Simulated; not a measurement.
# Collinear magnetic orders of BaGd2NiO5, part 2 of 4

A self-consistent run ends on one state, which hangs on the start. Several orders of BaGd2NiO5 are therefore started and their energies compared.

Plane-wave spin-polarised DFT; first run at PBEsol with U = 6 eV on Gd f and U = 6 eV on Ni d; each input names its own settings.

So far, largest site moment (μB): step 2 (run 1 (ferro +++)) 6.84; step 3 (run 2 (ferri ++−)) 6.83.

## Step 4: Order 3, typed as antiferro q=(1/2,1/2,1/2) +−−++−

Level of this step: PBEsol with U = 6 eV on Gd f and U = 6 eV on Ni d; plane-wave spin-polarised DFT, collinear, default PAW files, self-consistent single point.

Wavevectors q are in fractions of the reciprocal vectors of the first cell as typed.

To compare like with like, the orbital state of the lowest run so far is carried over.

The cell is doubled to 18 atoms to hold this order.

input.yaml reads:

```yaml
crystal:
  lattice:
    - [-3.7885, 5.7554, 11.3316]
    - [0.0, 0.0, 11.3316]
    - [0.0, 5.7554, 0.0]
  atoms:
    - { symbol: Ba, position: [0.0, 0.0, 0.5] }
    - { symbol: Ba, position: [0.5, 0.0, 0.5] }
    - { symbol: Gd, position: [0.0, 0.2028, 0.0], spin: 7.0 }
    - { symbol: Gd, position: [0.5, 0.2028, 0.0], spin: -7.0 }
    - { symbol: Gd, position: [0.0, 0.7972, 0.0], spin: -7.0 }
    - { symbol: Gd, position: [0.5, 0.7972, 0.0], spin: 7.0 }
    - { symbol: Ni, position: [0.5, 0.5, 0.5], spin: 2.0 }
    - { symbol: Ni, position: [0.0, 0.5, 0.5], spin: -2.0 }
    - { symbol: O, position: [0.5, 0.6469, 0.7407] }
    - { symbol: O, position: [0.0, 0.6469, 0.7407] }
    - { symbol: O, position: [0.0, 0.6469, 0.2593] }
    - { symbol: O, position: [0.5, 0.6469, 0.2593] }
    - { symbol: O, position: [0.0, 0.3531, 0.2593] }
    - { symbol: O, position: [0.5, 0.3531, 0.2593] }
    - { symbol: O, position: [0.5, 0.3531, 0.7407] }
    - { symbol: O, position: [0.0, 0.3531, 0.7407] }
    - { symbol: O, position: [0.0, 0.0, 0.0] }
    - { symbol: O, position: [0.5, 0.0, 0.0] }
magnetization:
  spin_polarized: true
kpoints:
  mp_grid: { grid: [4, 8, 8] }
hamiltonian:
  xc: pbesol
  hubbard:
    occupation_matrices:
      a1_more:
        matrix:
          - [0.998, 0.0, 0.0, 0.0, 0.0, 0.0, 0.0]
          - [0.0, 0.998, 0.0, 0.0, 0.0, 0.0, 0.0]
          - [0.0, 0.0, 0.998, 0.0, 0.0, 0.0, 0.0]
          - [0.0, 0.0, 0.0, 0.998, 0.0, 0.0, 0.0]
          - [0.0, 0.0, 0.0, 0.0, 0.998, 0.0, 0.0]
          - [0.0, 0.0, 0.0, 0.0, 0.0, 0.998, 0.0]
          - [0.0, 0.0, 0.0, 0.0, 0.0, 0.0, 0.998]
      a1_less:
        matrix:
          - [0.0134, 0.0, 0.0, 0.0002, 0.0, 0.0, 0.0]
          - [0.0, 0.0073, 0.0, 0.0, 0.0, 0.0004, 0.0]
          - [0.0, 0.0, 0.0136, 0.0, 0.0, 0.0, -0.0039]
          - [0.0002, 0.0, 0.0, 0.0071, 0.0, 0.0, 0.0]
          - [0.0, 0.0, 0.0, 0.0, 0.0091, 0.0, 0.0]
          - [0.0, 0.0004, 0.0, 0.0, 0.0, 0.006, 0.0]
          - [0.0, 0.0, -0.0039, 0.0, 0.0, 0.0, 0.0112]
      a2_more:
        matrix:
          - [0.998, 0.0, 0.0, 0.0, 0.0, 0.0, 0.0]
          - [0.0, 0.998, 0.0, 0.0, 0.0, 0.0, 0.0]
          - [0.0, 0.0, 0.998, 0.0, 0.0, 0.0, 0.0]
          - [0.0, 0.0, 0.0, 0.998, 0.0, 0.0, 0.0]
          - [0.0, 0.0, 0.0, 0.0, 0.998, 0.0, 0.0]
          - [0.0, 0.0, 0.0, 0.0, 0.0, 0.998, 0.0]
          - [0.0, 0.0, 0.0, 0.0, 0.0, 0.0, 0.998]
      a2_less:
        matrix:
          - [0.0134, 0.0, 0.0, 0.0002, 0.0, 0.0, 0.0]
          - [0.0, 0.0073, 0.0, 0.0, 0.0, 0.0004, 0.0]
          - [0.0, 0.0, 0.0136, 0.0, 0.0, 0.0, -0.0039]
          - [0.0002, 0.0, 0.0, 0.0071, 0.0, 0.0, 0.0]
          - [0.0, 0.0, 0.0, 0.0, 0.0091, 0.0, 0.0]
          - [0.0, 0.0004, 0.0, 0.0, 0.0, 0.006, 0.0]
          - [0.0, 0.0, -0.0039, 0.0, 0.0, 0.0, 0.0112]
      a3_more:
        matrix:
          - [0.9941, 0.0, 0.0, 0.0012, 0.0]
          - [0.0, 0.9915, 0.0, 0.0, 0.0]
          - [0.0, 0.0, 0.9976, 0.0, 0.0]
          - [0.0012, 0.0, 0.0, 0.9914, 0.0]
          - [0.0, 0.0, 0.0, 0.0, 0.9974]
      a3_less:
        matrix:
          - [0.7663, 0.0, 0.0, 0.3531, 0.0]
          - [0.0, 0.9865, 0.0, 0.0, 0.0]
          - [0.0, 0.0, 0.1537, 0.0, 0.0]
          - [0.3531, 0.0, 0.0, 0.4349, 0.0]
          - [0.0, 0.0, 0.0, 0.0, 0.9953]
    sites:
      - { site: 2, l: f, u_eff: 6.0, starting_ns: [{ spin: up, occupation_matrix: a1_more }, { spin: down, occupation_matrix: a1_less }] }
      - { site: 3, l: f, u_eff: 6.0, starting_ns: [{ spin: up, occupation_matrix: a1_less }, { spin: down, occupation_matrix: a1_more }] }
      - { site: 4, l: f, u_eff: 6.0, starting_ns: [{ spin: up, occupation_matrix: a2_less }, { spin: down, occupation_matrix: a2_more }] }
      - { site: 5, l: f, u_eff: 6.0, starting_ns: [{ spin: up, occupation_matrix: a2_more }, { spin: down, occupation_matrix: a2_less }] }
      - { site: 6, l: d, u_eff: 6.0, starting_ns: [{ spin: up, occupation_matrix: a3_more }, { spin: down, occupation_matrix: a3_less }] }
      - { site: 7, l: d, u_eff: 6.0, starting_ns: [{ spin: up, occupation_matrix: a3_less }, { spin: down, occupation_matrix: a3_more }] }
    projectors: ortho-atomic
scf:
  occupations: { method: fermi_dirac, width: 0.02 }
  lower_state_search: "off"
checkpoint:
  write: ground.run
  compress: false
  write_wavefunctions: false
  write_every: 100000
```

The run is started by

```sh
$ dft run input.yaml --threads 4 --pin off --max-ram 16384MiB --backend cpu --events-out ev --progress --plain --runs-dir out
```

Numbers of over 12 decimals in the logs are rounded to 6 here.

The log of the run:

```text
[...]
Crystal: 18 atoms, lattice volume = 247.078 Å³
Basis set: ecut = 420 eV, 4831 PW (Γ)
Bands: 132, of which v1, the nominal top of the filled ones, is band 94 counted from 1 (93 counted from 0)
Symmetry: 4 space group operations
[...]
k-points: 63 of 256 (time reversal used)
[...]
Starting moments: Σ|m| = 32 μB on 6 of 18 sites
[...]
Free energy (F): -65874.896518 eV
[...]
Internal energy: -65874.896518 eV  (E = F + TS)
E sigma→0 (E₀):  -65874.896518 eV
Fermi energy:    13.757243 eV
[...]
--- Specified on-site occupations, and those of the state reported ---
  electrons in the specified blocks: 44.8322 specified, 44.8610 found
[...]
and 4 further, of a largest change up to 0.0004
Occupation matrices written to <dir>
[key lines of the parts left out:]
SCF converged after 16 iterations
Magnetization: 0.0000 μB (94.0000 up, 94.0000 down)
```

Elapsed: 1.8 min, on 4 threads of Arm Neoverse V2, shared host; peak memory 3.3 GiB; 7.2 min of CPU time.

Site moment by atom:

```tsv
atom	site moment (μB)
Ba1	0.00
Ba2	0.00
Gd3	6.83
Gd4	-6.83
Gd5	-6.85
Gd6	6.85
Ni7	1.62
Ni8	-1.62
O9	0.02
O10	-0.02
O11	-0.02
O12	0.02
O13	-0.07
O14	0.07
O15	0.07
O16	-0.07
O17	0.06
O18	-0.06
```

The run ends antiferromagnetic, with moments up to 6.85 μB, 0.610 meV an atom above the first run in free energy.

## Step 5: Run 4 (antiferro q=(0,1/2,1/2) +−−+−+)

The density is converged from the given moments; the state reached depends on that start.

The shells start from the occupation matrices of the lowest run so far, in the hope that the orders share one orbital state.

The cell is doubled to 18 atoms to hold this order.

This run holds the same structure in another cell (a 13.262 → 6.631 Å, b 11.332 → 13.262 Å, c 5.755 → 3.788 Å, α 90.0 → 73.4°, β 64.3 → 106.6°, γ 31.3 → 62.6°).

Edit input.yaml of step 4 so:

```diff
@@ -2,24 +2,24 @@
   lattice:
-    - [-3.7885, 5.7554, 11.3316]
-    - [0.0, 0.0, 11.3316]
-    - [0.0, 5.7554, 0.0]
+    - [-1.89425, 2.8777, 5.6658]
+    - [3.7885, -5.7554, 11.3316]
+    - [3.7885, 0.0, 0.0]
   atoms:
-    - { symbol: Ba, position: [0.0, 0.0, 0.5] }
-    - { symbol: Ba, position: [0.5, 0.0, 0.5] }
-    - { symbol: Gd, position: [0.0, 0.2028, 0.0], spin: 7.0 }
-    - { symbol: Gd, position: [0.5, 0.2028, 0.0], spin: -7.0 }
-    - { symbol: Gd, position: [0.0, 0.7972, 0.0], spin: -7.0 }
-    - { symbol: Gd, position: [0.5, 0.7972, 0.0], spin: 7.0 }
-    - { symbol: Ni, position: [0.5, 0.5, 0.5], spin: 2.0 }
-    - { symbol: Ni, position: [0.0, 0.5, 0.5], spin: -2.0 }
-    - { symbol: O, position: [0.5, 0.6469, 0.7407] }
-    - { symbol: O, position: [0.0, 0.6469, 0.7407] }
-    - { symbol: O, position: [0.0, 0.6469, 0.2593] }
-    - { symbol: O, position: [0.5, 0.6469, 0.2593] }
-    - { symbol: O, position: [0.0, 0.3531, 0.2593] }
-    - { symbol: O, position: [0.5, 0.3531, 0.2593] }
-    - { symbol: O, position: [0.5, 0.3531, 0.7407] }
-    - { symbol: O, position: [0.0, 0.3531, 0.7407] }
+    - { symbol: Ba, position: [0.5, 0.75, 0.5] }
+    - { symbol: Ba, position: [0.5, 0.25, 0.5] }
+    - { symbol: Gd, position: [0.2028, 0.1014, 0.0], spin: 7.0 }
+    - { symbol: Gd, position: [0.2028, 0.6014, 0.0], spin: -7.0 }
+    - { symbol: Gd, position: [0.7972, 0.3986, 0.0], spin: -7.0 }
+    - { symbol: Gd, position: [0.7972, 0.8986, 0.0], spin: 7.0 }
+    - { symbol: Ni, position: [0.0, 0.0, 0.5], spin: -2.0 }
+    - { symbol: Ni, position: [0.0, 0.5, 0.5], spin: 2.0 }
+    - { symbol: O, position: [0.3876, 0.9531, 0.7407] }
+    - { symbol: O, position: [0.3876, 0.4531, 0.7407] }
+    - { symbol: O, position: [0.9062, 0.1938, 0.2593] }
+    - { symbol: O, position: [0.9062, 0.6938, 0.2593] }
+    - { symbol: O, position: [0.6124, 0.0469, 0.2593] }
+    - { symbol: O, position: [0.6124, 0.5469, 0.2593] }
+    - { symbol: O, position: [0.0938, 0.8062, 0.7407] }
+    - { symbol: O, position: [0.0938, 0.3062, 0.7407] }
     - { symbol: O, position: [0.0, 0.0, 0.0] }
-    - { symbol: O, position: [0.5, 0.0, 0.0] }
+    - { symbol: O, position: [0.0, 0.5, 0.0] }
 magnetization:
@@ -27,3 +27,3 @@
 kpoints:
-  mp_grid: { grid: [4, 8, 8] }
+  mp_grid: { grid: [8, 4, 8] }
 hamiltonian:
@@ -87,4 +87,4 @@
       - { site: 5, l: f, u_eff: 6.0, starting_ns: [{ spin: up, occupation_matrix: a2_more }, { spin: down, occupation_matrix: a2_less }] }
-      - { site: 6, l: d, u_eff: 6.0, starting_ns: [{ spin: up, occupation_matrix: a3_more }, { spin: down, occupation_matrix: a3_less }] }
-      - { site: 7, l: d, u_eff: 6.0, starting_ns: [{ spin: up, occupation_matrix: a3_less }, { spin: down, occupation_matrix: a3_more }] }
+      - { site: 6, l: d, u_eff: 6.0, starting_ns: [{ spin: up, occupation_matrix: a3_less }, { spin: down, occupation_matrix: a3_more }] }
+      - { site: 7, l: d, u_eff: 6.0, starting_ns: [{ spin: up, occupation_matrix: a3_more }, { spin: down, occupation_matrix: a3_less }] }
     projectors: ortho-atomic
```

The log of the run:

```text
[...]
Crystal: 18 atoms, lattice volume = 247.078 Å³
Basis set: ecut = 420 eV, 4827 PW (Γ)
Bands: 132, of which v1, the nominal top of the filled ones, is band 94 counted from 1 (93 counted from 0)
Symmetry: 4 space group operations
[...]
k-points: 78 of 256
[...]
Starting moments: Σ|m| = 32 μB on 6 of 18 sites
[...]
Free energy (F): -65874.909067 eV
[...]
Internal energy: -65874.909067 eV  (E = F + TS)
E sigma→0 (E₀):  -65874.909067 eV
Fermi energy:    13.727574 eV
[...]
--- Specified on-site occupations, and those of the state reported ---
  electrons in the specified blocks: 44.8322 specified, 44.8652 found
[...]
and 4 further, of a largest change up to 0.0006
Occupation matrices written to <dir>
[key lines of the parts left out:]
SCF converged after 16 iterations
Magnetization: 0.0000 μB (94.0000 up, 94.0000 down)
```

The job ended after 80 s (4 threads; peak memory 3.9 GiB).

The run ends antiferromagnetic, with moments up to 6.84 μB, 0.0870 meV an atom below the first run in free energy.

## Step 6: Run 5 (antiferro q=(0,0,1/2) +−−++−)

To compare like with like, the orbital state of the lowest run so far is carried over.

The cell is doubled to 18 atoms to hold this order.

This run holds the same structure in another cell (b 13.262 → 6.631 Å, c 3.788 → 13.262 Å, α 73.4 → 146.8°, β 106.6 → 128.6°).

input.yaml reads:

```yaml
crystal:
  lattice:
    - [-1.89425, 2.8777, 5.6658]
    - [1.89425, -2.8777, 5.6658]
    - [3.7885, 5.7554, -11.3316]
  atoms:
    - { symbol: Ba, position: [0.5, 0.0, 0.25] }
    - { symbol: Ba, position: [0.5, 0.0, 0.75] }
    - { symbol: Gd, position: [0.2028, 0.2028, 0.0], spin: 7.0 }
    - { symbol: Gd, position: [0.2028, 0.2028, 0.5], spin: -7.0 }
    - { symbol: Gd, position: [0.7972, 0.7972, 0.0], spin: -7.0 }
    - { symbol: Gd, position: [0.7972, 0.7972, 0.5], spin: 7.0 }
    - { symbol: Ni, position: [0.0, 0.5, 0.25], spin: 2.0 }
    - { symbol: Ni, position: [0.0, 0.5, 0.75], spin: -2.0 }
    - { symbol: O, position: [0.3876, 0.6469, 0.37035] }
    - { symbol: O, position: [0.3876, 0.6469, 0.87035] }
    - { symbol: O, position: [0.9062, 0.6469, 0.12965] }
    - { symbol: O, position: [0.9062, 0.6469, 0.62965] }
    - { symbol: O, position: [0.6124, 0.3531, 0.12965] }
    - { symbol: O, position: [0.6124, 0.3531, 0.62965] }
    - { symbol: O, position: [0.0938, 0.3531, 0.37035] }
    - { symbol: O, position: [0.0938, 0.3531, 0.87035] }
    - { symbol: O, position: [0.0, 0.0, 0.0] }
    - { symbol: O, position: [0.0, 0.0, 0.5] }
magnetization:
  spin_polarized: true
kpoints:
  mp_grid: { grid: [8, 8, 4] }
hamiltonian:
  xc: pbesol
  hubbard:
    occupation_matrices:
      a1_more:
        matrix:
          - [0.998, 0.0, 0.0, 0.0, 0.0, 0.0, 0.0]
          - [0.0, 0.998, 0.0, 0.0, 0.0, 0.0, 0.0]
          - [0.0, 0.0, 0.998, 0.0, 0.0, 0.0, 0.0]
          - [0.0, 0.0, 0.0, 0.998, 0.0, 0.0, 0.0]
          - [0.0, 0.0, 0.0, 0.0, 0.998, 0.0, 0.0]
          - [0.0, 0.0, 0.0, 0.0, 0.0, 0.998, 0.0]
          - [0.0, 0.0, 0.0, 0.0, 0.0, 0.0, 0.998]
      a1_less:
        matrix:
          - [0.0135, 0.0, 0.0001, 0.0002, 0.0, 0.0, 0.0]
          - [0.0, 0.0076, 0.0, 0.0, 0.0, 0.0002, 0.0]
          - [0.0001, 0.0, 0.0139, 0.0003, 0.0, 0.0, -0.0039]
          - [0.0002, 0.0, 0.0003, 0.0074, 0.0, 0.0, -0.0001]
          - [0.0, 0.0, 0.0, 0.0, 0.0093, 0.0, 0.0]
          - [0.0, 0.0002, 0.0, 0.0, 0.0, 0.006, 0.0]
          - [0.0, 0.0, -0.0039, -0.0001, 0.0, 0.0, 0.0111]
      a2_more:
        matrix:
          - [0.998, 0.0, 0.0, 0.0, 0.0, 0.0, 0.0]
          - [0.0, 0.998, 0.0, 0.0, 0.0, 0.0, 0.0]
          - [0.0, 0.0, 0.998, 0.0, 0.0, 0.0, 0.0]
          - [0.0, 0.0, 0.0, 0.998, 0.0, 0.0, 0.0]
          - [0.0, 0.0, 0.0, 0.0, 0.998, 0.0, 0.0]
          - [0.0, 0.0, 0.0, 0.0, 0.0, 0.998, 0.0]
          - [0.0, 0.0, 0.0, 0.0, 0.0, 0.0, 0.998]
      a2_less:
        matrix:
          - [0.0135, 0.0, 0.0001, 0.0002, 0.0, 0.0, 0.0]
          - [0.0, 0.0076, 0.0, 0.0, 0.0, 0.0002, 0.0]
          - [0.0001, 0.0, 0.0139, 0.0003, 0.0, 0.0, -0.0039]
          - [0.0002, 0.0, 0.0003, 0.0074, 0.0, 0.0, -0.0001]
          - [0.0, 0.0, 0.0, 0.0, 0.0093, 0.0, 0.0]
          - [0.0, 0.0002, 0.0, 0.0, 0.0, 0.006, 0.0]
          - [0.0, 0.0, -0.0039, -0.0001, 0.0, 0.0, 0.0111]
      a3_more:
        matrix:
          - [0.9942, 0.0, -0.0001, 0.001, 0.0]
          - [0.0, 0.991, 0.0, 0.0, 0.0]
          - [-0.0001, 0.0, 0.9978, 0.0002, 0.0]
          - [0.001, 0.0, 0.0002, 0.9915, 0.0]
          - [0.0, 0.0, 0.0, 0.0, 0.9974]
      a3_less:
        matrix:
          - [0.7664, 0.0, 0.0007, 0.3524, 0.0]
          - [0.0, 0.9869, 0.0, 0.0, 0.0]
          - [0.0007, 0.0, 0.1539, -0.0012, 0.0]
          - [0.3524, 0.0, -0.0012, 0.4363, 0.0]
          - [0.0, 0.0, 0.0, 0.0, 0.9952]
    sites:
      - { site: 2, l: f, u_eff: 6.0, starting_ns: [{ spin: up, occupation_matrix: a1_more }, { spin: down, occupation_matrix: a1_less }] }
      - { site: 3, l: f, u_eff: 6.0, starting_ns: [{ spin: up, occupation_matrix: a1_less }, { spin: down, occupation_matrix: a1_more }] }
      - { site: 4, l: f, u_eff: 6.0, starting_ns: [{ spin: up, occupation_matrix: a2_less }, { spin: down, occupation_matrix: a2_more }] }
      - { site: 5, l: f, u_eff: 6.0, starting_ns: [{ spin: up, occupation_matrix: a2_more }, { spin: down, occupation_matrix: a2_less }] }
      - { site: 6, l: d, u_eff: 6.0, starting_ns: [{ spin: up, occupation_matrix: a3_more }, { spin: down, occupation_matrix: a3_less }] }
      - { site: 7, l: d, u_eff: 6.0, starting_ns: [{ spin: up, occupation_matrix: a3_less }, { spin: down, occupation_matrix: a3_more }] }
    projectors: ortho-atomic
scf:
  occupations: { method: fermi_dirac, width: 0.02 }
  lower_state_search: "off"
checkpoint:
  write: ground.run
  compress: false
  write_wavefunctions: false
  write_every: 100000
```

The log of the run:

```text
[...]
Crystal: 18 atoms, lattice volume = 247.078 Å³
Basis set: ecut = 420 eV, 4821 PW (Γ)
Bands: 132, of which v1, the nominal top of the filled ones, is band 94 counted from 1 (93 counted from 0)
Symmetry: 2 space group operations
[...]
k-points: 132 of 256
[...]
Starting moments: Σ|m| = 32 μB on 6 of 18 sites
[...]
Free energy (F): -65875.029699 eV
[...]
Internal energy: -65875.029699 eV  (E = F + TS)
E sigma→0 (E₀):  -65875.029699 eV
Fermi energy:    13.413162 eV
[...]
--- Specified on-site occupations, and those of the state reported ---
  electrons in the specified blocks: 44.8404 specified, 44.9143 found
[...]
and 4 further, of a largest change up to 0.0008
Occupation matrices written to <dir>
[key lines of the parts left out:]
SCF converged after 15 iterations
Magnetization: 0.0000 μB (94.0000 up, 94.0000 down)
```

Elapsed: 1.8 min, on 4 threads; peak memory 6 GiB; 7.2 min of CPU time.

The run ends antiferromagnetic, with moments up to 6.84 μB, 6.79 meV an atom below the first run in free energy.

[end of part 2 of 4]

[Logs and program files are shortened in this print: banners, set-up blocks, solver, clock and traceback lines can be left out without a mark of their own.]

[Logs are printed without paths, hosts, clocks, repeated set-up lines and the standing remarks that a program may print on its own settings, such as how far it seeks lower states.]

[Hosts, paths, dates, database ids (printed as entryN), source tags and the programs' standing remarks are cut or masked in the printed files.]

[Where a cell is said to come from a database of computed structures, the database is the Materials Project.]
